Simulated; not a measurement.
# ScHg/ScPt superlattice along [001] (48 atoms): cost and accuracy of settings, part 2 of 2

Aim: see how far forces, energy and pressure of ScHg/ScPt superlattice along [001] (48 atoms) move when the settings change, and what each change costs. A setting counts as converged where the r.m.s. difference of forces stays under 1 % of the r.m.s. force.

Kohn-Sham DFT, PBE, PAW (set soft_2, large core), plane waves.

The cell: 24 Sc, 16 Hg and 8 Pt. The host structure and its lattice constant were typed by rule, without a check against the phase diagram. The levels lack spin–orbit coupling.

So far. Step 9 (Dispersion D4): Forces differ from the reference by 5.2 meV/Å r.m.s., 3.0 % of their size; the pressure by -3.6 GPa. Step 10 (Γ point alone): Forces differ from the reference by 241 meV/Å r.m.s., 139 % of their size, far over a tolerance of 1 %; the energy by +137 meV/atom and the pressure by +0.63 GPa. The setting is coarser than the default on purpose.

### 12. The reference in detail

With the settings judged, the reference run is read for its physics.

Length of the force by element:

| element | coordination | atoms | mean length of the force (eV/Å) | spread | least | most |
| --- | --- | --- | --- | --- | --- | --- |
| Hg | all | 16 | 0.166 | 0.0605 | 0.0838 | 0.316 |
| Pt | all | 8 | 0.111 | 0.0381 | 0.0531 | 0.177 |
| Sc | all | 24 | 0.358 | 0.166 | 0.0671 | 0.680 |

By region:

| region | atoms | mean length of the force (eV/Å) |
| --- | --- | --- |
| ScHg | 32 | 0.227 |
| ScPt | 16 | 0.305 |

Density of states as counts of states in windows of 1 eV (from the Fermi level), total and the larger projections:

| from (eV) | to (eV) | total | ScHg | Hg d | ScPt | Sc d | Pt d | Sc s |
| --- | --- | --- | --- | --- | --- | --- | --- | --- |
| -18 | -9 | 0.0 | 0.0 | 0.0 | 0.0 | 0.0 | 0.0 | 0.0 |
| -9 | -8 | 22.7 | 22.1 | 18.7 | 0.6 | 0.6 | 0.0 | 1.6 |
| -8 | -7 | 139.4 | 136.5 | 129.3 | 2.6 | 2.9 | 0.3 | 2.8 |
| -7 | -6 | 12.3 | 10.3 | 5.0 | 1.9 | 0.5 | 0.2 | 2.5 |
| -6 | -5 | 13.9 | 7.9 | 1.2 | 5.9 | 1.7 | 2.1 | 2.2 |
| -5 | -4 | 31.5 | 10.9 | 1.4 | 20.2 | 5.3 | 15.3 | 1.7 |
| -4 | -3 | 54.4 | 7.4 | 0.6 | 46.3 | 6.4 | 41.7 | 2.6 |
| -3 | -2 | 15.6 | 5.1 | 0.3 | 9.8 | 3.4 | 7.2 | 2.5 |
| -2 | -1 | 26.1 | 12.4 | 0.4 | 9.6 | 11.8 | 3.8 | 4.4 |
| -1 | 0 | 28.0 | 14.8 | 0.6 | 7.6 | 17.1 | 1.4 | 2.5 |
| 0 | 1 | 52.2 | 29.6 | 0.6 | 18.1 | 42.1 | 3.0 | 1.0 |

The stored curve holds about 344 of the 600 electrons; the rest, give or take the few that broadening carries across the Fermi level, lie in deeper levels below its range.

The levels nearest the highest filled one (over half full), pooled over k-points and spins:

| level less the highest filled one (eV) | occupation |
| --- | --- |
| -0.0273 | 1.49 |
| -0.0175 | 1.39 |
| -0.0137 | 1.36 |
| -0.012 | 1.34 |
| -0.0107 | 1.33 |
| 0 | 1.22 |
| 0.0315 | 0.908 |
| 0.0378 | 0.848 |
| 0.046 | 0.773 |
| 0.0586 | 0.663 |
| 0.0725 | 0.553 |
| 0.078 | 0.513 |

Planar average of the electrostatic potential energy along the normal, with the Fermi level as zero, after a running mean with a triangular window 4 Å wide at its base:

| height (Å) | potential energy (eV) |
| --- | --- |
| 0.0 | -8.48 |
| 0.3 | -8.24 |
| 0.6 | -8.02 |
| 0.9 | -7.91 |
| 1.1 | -7.95 |
| 1.4 | -8.07 |
| 1.7 | -8.13 |
| 2.0 | -8.09 |
| 2.3 | -7.96 |
| 2.6 | -7.80 |
| 2.9 | -7.73 |
| 3.2 | -7.75 |
| 3.4 | -7.79 |
| 3.7 | -7.80 |
| 4.0 | -7.78 |
| 4.3 | -7.79 |
| 4.6 | -7.89 |
| 4.9 | -8.05 |
| 5.3 | -8.18 |
| 5.6 | -8.14 |
| 5.9 | -8.00 |
| 6.2 | -7.90 |
| 6.4 | -7.92 |
| 6.7 | -8.09 |
| 7.0 | -8.30 |
| 7.3 | -8.47 |
| 7.6 | -8.61 |
| 7.9 | -8.81 |
| 8.2 | -9.14 |
| 8.4 | -9.47 |
| 8.7 | -9.60 |
| 9.0 | -9.48 |
| 9.3 | -9.18 |
| 9.6 | -8.90 |
| 9.9 | -8.72 |
| 10.2 | -8.57 |

Valence density in the ca plane at fractional y = 0.000, with atoms of Sc and Hg and Pt within 0.2 Å of it. It is the smooth field of the valence electrons, not physical close to the nuclei.

Ten even steps from '_' (0 e/Å³) to '@' (11 e/Å³), each cell a mean:
```
++--____________..++++--____________..==++--__________..==
....______________....________________....______________..
__________________________________________________________
______________________________..________________....______
______..::::::____________..::--::____________--++++::____
______::----::..__________::------..________..**@@%%==____
______..----::..__________..----::..________..++%%##--____
________......______________......____________..--::..____
__________________________________________________________
__________________________________________________________
--..____________..--==::______________----::__________..--
**==____________::++**==..__________::++**==..________::++
++--____________..==++--____________..==++--__________::++
..________________....________________....______________..
__________________________________________________________
________________________________________________..________
______..::::..____________..::::::____________--++==::____
______::----::..__________::------..________..**@@%%==____
______::----::..__________..----::..________..++%%##--____
________..::..______________......____________..--::..____
__________________________________________________________
__________________________________________________________
--::____________..----::____________..--==::____________::
**==..__________::++**==..__________::++**==..________::++
```
Columns run along c (10.3 Å), rows up along a (9.5 Å). Atoms in or near the plane, at fractional coordinates: Sc at (0.00, 0.00), Hg at (0.17, 0.25), Sc at (0.34, 0.00), Hg at (0.52, 0.25), Sc at (0.69, 0.00), Pt at (0.85, 0.25), Sc at (0.00, 0.50), Hg at (0.17, 0.75), Sc at (0.35, 0.50), Hg at (0.52, 0.76), Sc at (0.69, 0.50), Pt at (0.85, 0.75).

Electrostatic potential energy in the ca plane at fractional y = 0.000, with atoms of Sc and Hg and Pt within 0.2 Å of it. With pseudopotentials it is smooth inside the atoms' cores, unlike the true potential.

Ten even steps from '_' (-60 eV) to '@' (16 eV), each cell a mean:
```
__--##%%@@@@@@%%++..__--##@@@@@@@@%%**::..--##%%@@@@%%++..
++**%%@@@@@@@@@@##**++**%%@@@@@@@@@@%%****##%%@@@@@@@@##**
%%%%@@@@@@@@@@@@@@%%%%%%@@@@@@@@@@@@@@%%%%@@@@@@@@@@@@@@%%
@@@@@@%%##**##@@@@@@@@@@@@%%**++##%%@@@@@@@@@@%%**##%%@@@@
@@@@%%++--::--##@@@@@@@@%%==--::--**@@@@@@@@##--....++%%@@
@@@@##--::::::++@@@@@@@@##--::::::++@@@@@@@@++______::##@@
@@@@%%==::::--**@@@@@@@@%%==::::--**@@@@@@@@**..____--##@@
@@@@@@##====++%%@@@@@@@@@@##++==**%%@@@@@@@@%%++--==**@@@@
@@@@@@@@%%%%@@@@@@@@@@@@@@@@@@@@@@@@@@@@@@@@@@@@%%%%@@@@@@
##%%@@@@@@@@@@@@%%####%%%%@@@@@@@@@@%%####%%@@@@@@@@@@%%##
--++##@@@@@@@@%%**--::++##@@@@@@@@%%**==--++##@@@@@@%%**==
__::**%%@@@@@@%%++____::**%%@@@@@@%%++____::**%%@@@@##==__
__--##@@@@@@@@%%++::..--##%%@@@@@@%%++..__--##%%@@@@%%++..
++##%%@@@@@@@@@@%%****##%%@@@@@@@@@@##**++**%%@@@@@@@@##**
%%@@@@@@@@@@@@@@@@%%%%@@@@@@@@@@@@@@@@%%%%@@@@@@@@@@@@@@%%
@@@@@@%%##**%%@@@@@@@@@@@@%%##**##@@@@@@@@@@@@%%####%%@@@@
@@@@%%++----==##@@@@@@@@%%++--::--**@@@@@@@@##--....++%%@@
@@@@##--::::::++@@@@@@@@%%==::::::==%%@@@@@@++______::##@@
@@@@##==::::--++@@@@@@@@%%==::::--++@@@@@@@@**..____--##@@
@@@@@@**====++%%@@@@@@@@@@##====++%%@@@@@@@@%%++--==**@@@@
@@@@@@@@%%%%@@@@@@@@@@@@@@@@@@%%@@@@@@@@@@@@@@@@%%%%@@@@@@
##%%@@@@@@@@@@@@%%####%%@@@@@@@@@@@@%%####%%%%@@@@@@@@%%%%
--++##@@@@@@@@%%**==--++##@@@@@@@@%%**--::++##@@@@@@%%##==
__::**%%@@@@@@%%==____::**%%@@@@@@%%++____::**%%@@@@%%++__
```
Columns run along c (10.3 Å; values clipped at the 3rd and 97th percentile), rows up along a (9.5 Å). Atoms in or near the plane, at fractional coordinates: Sc at (0.00, 0.00), Hg at (0.17, 0.25), Sc at (0.34, 0.00), Hg at (0.52, 0.25), Sc at (0.69, 0.00), Pt at (0.85, 0.25), Sc at (0.00, 0.50), Hg at (0.17, 0.75), Sc at (0.35, 0.50), Hg at (0.52, 0.76), Sc at (0.69, 0.50), Pt at (0.85, 0.75).

Within 0.4 eV of the Fermi level the largest share is Sc d (83 % of the projected weight).

### 13. Structure statistics

These statistics describe the geometry on which the runs were made.

Density 10.3 g/cm³, 19.57 Å³ an atom.

g(r), total and by pair (bins of 0.2 Å):

| r (Å) | total | Sc-Sc | Sc-Hg | Sc-Pt | Hg-Hg | Hg-Pt | Pt-Pt |
| --- | --- | --- | --- | --- | --- | --- | --- |
| 2.70 | 0.04 | 0.00 | 0.00 | 0.25 | 0.00 | 0.00 | 0.00 |
| 2.90 | 6.21 | 0.00 | 11.15 | 14.88 | 0.00 | 0.00 | 0.00 |
| 3.10 | 1.15 | 0.78 | 2.87 | 0.00 | 0.00 | 0.00 | 0.00 |
| 3.30 | 2.82 | 5.40 | 0.00 | 0.00 | 6.75 | 2.85 | 14.50 |
| 3.50 | 1.03 | 1.98 | 0.00 | 0.00 | 3.12 | 1.25 | 1.99 |
| 3.70 | 0.02 | 0.00 | 0.00 | 0.00 | 0.22 | 0.00 | 0.00 |
| 3.90 | 0.00 | 0.00 | 0.00 | 0.00 | 0.00 | 0.00 | 0.00 |
| 4.10 | 0.00 | 0.00 | 0.00 | 0.00 | 0.00 | 0.00 | 0.00 |
| 4.30 | 0.00 | 0.00 | 0.00 | 0.00 | 0.00 | 0.00 | 0.00 |
| 4.50 | 0.00 | 0.00 | 0.00 | 0.00 | 0.00 | 0.00 | 0.00 |
| 4.70 | 2.37 | 4.27 | 0.00 | 0.00 | 3.35 | 6.55 | 7.25 |
| 4.90 | 1.68 | 3.83 | 0.00 | 0.00 | 4.64 | 1.63 | 1.00 |
| 5.10 | 0.00 | 0.00 | 0.00 | 0.00 | 0.00 | 0.00 | 0.00 |
| 5.30 | 0.00 | 0.00 | 0.00 | 0.00 | 0.00 | 0.00 | 0.00 |
| 5.50 | 2.28 | 0.00 | 3.39 | 6.87 | 0.00 | 0.00 | 0.00 |
| 5.70 | 3.37 | 1.26 | 6.58 | 5.04 | 0.00 | 0.26 | 0.00 |
| 5.90 | 2.03 | 2.27 | 1.79 | 0.00 | 2.55 | 5.20 | 0.00 |
| 6.10 | 0.03 | 0.07 | 0.00 | 0.00 | 0.08 | 0.00 | 0.00 |
| 6.30 | 0.00 | 0.00 | 0.00 | 0.00 | 0.00 | 0.00 | 0.00 |
| 6.50 | 0.00 | 0.00 | 0.00 | 0.00 | 0.00 | 0.00 | 0.00 |
| 6.70 | 0.84 | 1.82 | 0.00 | 0.00 | 2.50 | 0.00 | 3.85 |
| 6.90 | 0.12 | 0.00 | 0.00 | 0.00 | 0.06 | 0.97 | 0.25 |
| 7.10 | 0.05 | 0.20 | 0.00 | 0.00 | 0.00 | 0.00 | 0.00 |
| 7.30 | 1.90 | 0.02 | 4.21 | 2.96 | 0.00 | 0.00 | 0.00 |
| 7.50 | 3.69 | 4.46 | 2.54 | 3.88 | 4.97 | 3.18 | 6.38 |
| 7.70 | 0.89 | 1.33 | 0.07 | 0.00 | 1.55 | 3.25 | 0.20 |
| 7.90 | 0.17 | 0.67 | 0.00 | 0.00 | 0.00 | 0.00 | 0.00 |

Bonds by pair of elements; cutoffs follow the first minimum of g(r), held within bounds set by covalent radii, and pairs that aren't listed don't count as bonded (cutoffs were set anew for this text, so counts can differ from the run's own analysis):

| pair A-B | cutoff (Å) | bonds | mean length (Å) | spread (Å) | shortest (Å) | B about A | A about B |
| --- | --- | --- | --- | --- | --- | --- | --- |
| Sc-Sc | 3.78 | 72 | 3.40 | 0.107 | 3.17 | 6 | 6 |
| Sc-Hg | 3.33 | 128 | 2.98 | 0.026 | 2.90 | 5.33 | 8 |
| Sc-Pt | 3.22 | 64 | 2.87 | 0.028 | 2.79 | 2.67 | 8 |
| Hg-Hg | 3.78 | 40 | 3.41 | 0.078 | 3.32 | 5 | 5 |
| Hg-Pt | 3.78 | 16 | 3.38 | 0.026 | 3.35 | 1 | 2 |
| Pt-Pt | 3.78 | 16 | 3.38 | 0.034 | 3.31 | 4 | 4 |

How many atoms have how many bonded neighbours:

| element | mean | 14 |
| --- | --- | --- |
| Hg | 14 | 16 |
| Pt | 14 | 8 |
| Sc | 14 | 24 |

By these cutoffs all Hg atoms have 14, all Pt atoms have 14 and all Sc atoms have 14 bonded neighbours.

The surroundings of Hg28, picked at random, nearest first, numbered as they follow in the input and with coordinates relative to it.

| atom | x | y | z | distance (Å) | bonds | Fx | Fy | Fz (eV/Å) |
| --- | --- | --- | --- | --- | --- | --- | --- | --- |
| Hg28 | 0.00 | 0.00 | 0.00 | 0.00 | 14 | -0.048 | -0.081 | -0.003 |
| Sc33 | -0.01 | 2.36 | -1.75 | 2.94 | 14 | 0.044 | 0.173 | -0.021 |
| Sc3 | 2.36 | 0.01 | -1.77 | 2.95 | 14 | 0.131 | 0.020 | 0.045 |
| Sc45 | -0.02 | -2.39 | -1.76 | 2.96 | 14 | 0.059 | -0.004 | -0.031 |
| Sc5 | 2.37 | 0.02 | 1.79 | 2.97 | 14 | 0.137 | -0.084 | 0.487 |
| Sc35 | -0.03 | 2.37 | 1.79 | 2.97 | 14 | 0.237 | 0.174 | 0.474 |
| Sc29 | -2.38 | 0.02 | 1.78 | 2.97 | 14 | -0.022 | -0.203 | 0.493 |
| Sc47 | 0.00 | -2.37 | 1.81 | 2.98 | 14 | 0.013 | -0.069 | 0.325 |
| Sc27 | -2.41 | -0.03 | -1.76 | 2.99 | 14 | 0.160 | 0.208 | -0.190 |
| Hg46 | 2.39 | -2.35 | 0.00 | 3.35 | 14 | -0.021 | -0.113 | 0.034 |
| Hg10 | -2.37 | 2.39 | 0.02 | 3.36 | 14 | -0.140 | 0.024 | -0.166 |
| Hg22 | -2.41 | -2.38 | -0.01 | 3.39 | 14 | 0.054 | -0.024 | 0.168 |
| Hg34 | 2.41 | 2.40 | 0.02 | 3.40 | 14 | -0.162 | 0.000 | -0.108 |
| Pt30 | 0.00 | 0.05 | 3.41 | 3.41 | 14 | -0.006 | -0.091 | -0.089 |
| Hg26 | 0.02 | 0.01 | -3.54 | 3.54 | 14 | -0.158 | -0.042 | 0.000 |

The column of bonds counts only the pairs Sc-Sc within 3.78 Å, Sc-Hg within 3.33 Å, Sc-Pt within 3.22 Å, Hg-Hg within 3.78 Å, Hg-Pt within 3.78 Å, Pt-Pt within 3.78 Å; other neighbours, such as metal atoms beside each other in a compound, aren't counted, and periodic images can show an atom twice.

### 14. Outcome

```json
{
 "free energy per atom": "-6825.3590 eV/atom",
 "density": "10.34 g/cm³",
 "pressure": "4.4 GPa",
 "r.m.s. force component": "0.1738 eV/Å",
 "wall time of the 9 DFT runs": "20 min"
}
```

In words: Tightening the reference moves its forces by 0.030 % with a cutoff of 600 eV and 0.0018 % with the preset high at the same cutoff, within the tolerance. No finished run tests a denser k-mesh on its own, so convergence there is open, and in a cell without a clear gap sampling can be the largest error. Of the other numerical variants, cutoff 350 eV (0.11 %) and support functions medium (0.36 %) stay within 1 % of the reference; Γ point alone (139 %) lies over 1 %. Among the changes of functional, dispersion, potentials or spin set against this reference, functional revPBE moves the forces most, by 6.9 meV/Å r.m.s. (4.0 %). At 48 atoms the run with support functions medium takes roughly 2.4 times the time of plane waves (whose run also made extra analyses, so the like-for-like ratio is larger), in 33 SCF cycles against 12. Differences between support functions and plane waves include what basis error the plane-wave run still has.

52 levels are partly filled, by over 2 % (on the run's k-points), as in a metal. Counting bonds as in the table, all Hg atoms have 14, all Pt atoms have 14 and all Sc atoms have 14 bonded neighbours.

**Limits.** The geometry was built by rule, was displaced at random and isn't relaxed at this level: its force components are 0.17 eV/Å r.m.s. The pressure of 4.4 GPa says that the cell would expand at this level of theory.

Measured cost of this study's runs, whether or not they are used above (Sc3Hg2Pt, 48 atoms), all on 4 threads of Intel Xeon Platinum 8259CL at 2.50GHz (Skylake/Cascade Lake), shared host:

| run | level | k-mesh | cutoff | runs | wall time |
| --- | --- | --- | --- | --- | --- |
| SCF and DOS | PBE | 2×2×2 | 420 eV | 3 | 90 s to 2.5 min each |
| SCF and DOS | PBE | 2×2×2 | 600 eV | 1 | 3.6 min |
| SCF and DOS | revPBE | 2×2×2 | 420 eV | 1 | 2.1 min |
| SCF | PBE, medium-accuracy support functions | 2×2×2 | 420 eV | 1 | 5.8 min |
| SCF and DOS | PBE | 2×2×2 | 350 eV | 1 | 83 s |
| SCF and DOS | PBE+D4 | 2×2×2 | 420 eV | 1 | 95 s |
| SCF and DOS (altered settings) | PBE | 1×1×1 | 420 eV | 1 | 12 s |

[Logs are printed without paths, hosts, clocks, repeated set-up lines and the standing remarks that a program may print on its own settings, such as how far it seeks lower states.]

[Hosts, paths, dates, database ids (printed as entryN), source tags and the programs' standing remarks are cut or masked in the printed files.]
